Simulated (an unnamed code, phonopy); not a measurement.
# NaI: free energy at 0 K against volume, fitted and tested on a withheld row

System: NaI, 1 Na and 1 I in the cell, space group Fm-3m. From the study “How NaI (Fm-3m) expands on warming”.

Method: DFT PBE+D3(BJ), scalar-relativistic, plane waves, PAW (unnamed code). Settings shared by all rows: 8×8×8 k-mesh, fixed occupations.

Results; the value marked ? is withheld:

```csv
volume (Å³/atom),free energy at 0 K (meV/atom)
32.156,1.39
32.641,1.33
33.29,?
33.872,4.64
34.464,7.78
35.066,11.86
```

**Question.** Choose a law, fit it, and give the withheld free energy at 0 K (volume = 33.29 Å³/atom).

**Law.** Energy against volume follows the Birch–Murnaghan form, which is a polynomial in the Eulerian strain: second order (which fixes B′ at 4), a parabola in t = (V/33.872)^(−2/3) − 1. In symbols, E = c0 + c1 t + c2 t², with free energy at 0 K in meV/atom.

**Fit.** Least squares on 5 rows gives c0 = 4.639, c1 = -228.421 and c2 = 3859.06.

```csv
volume (Å³/atom),t,computed,fit,computed − fit
32.156,0.035267,1.39,1.383,0.007
32.641,0.024987,1.33,1.341,-0.011
33.872,0,4.64,4.639,0.001
34.464,-0.011485,7.78,7.771,0.009
35.066,-0.022831,11.86,11.866,-0.006
```

The slope vanishes at t = 0.0296, so the minimum lies at V = 33.872 × (1 + t)^(−3/2) = 32.42 Å³/atom. There B = V d²E/dV² = (4/9)(1 + t)² (d²E/dt²) / V = 18 GPa.

**Prediction.** At volume = 33.29 Å³/atom, t = 0.011621, so the law predicts 2.506 meV/atom. The computed value is 2.50 meV/atom, within one unit of its last digit of the prediction. The row lies between fitted rows, so this is an interpolation. The miss is of the size of the rounding of the printed values.

Wall times in the study that this comes from, which may hold more runs than are used here (unnamed code, PBE+D3(BJ), NaI, 2 atoms, k-mesh 8×8×8), all on 4 threads of Arm Neoverse V1, shared host:

| run | cutoff | q-mesh | wall time |
| --- | --- | --- | --- |
| cell relaxation | 420 eV | – | 5 s |
| DFPT phonons and thermal expansion | 487.2 eV | 4×4×4 | 27 min |

[Logs are printed without paths, hosts, clocks, repeated set-up lines and the standing remarks that a program may print on its own settings, such as how far it seeks lower states.]

[Hosts, paths, dates, database ids (printed as entryN), source tags and the programs' standing remarks are cut or masked in the printed files.]

[A step with changed settings may run another functional than the one named; its input shows which.]
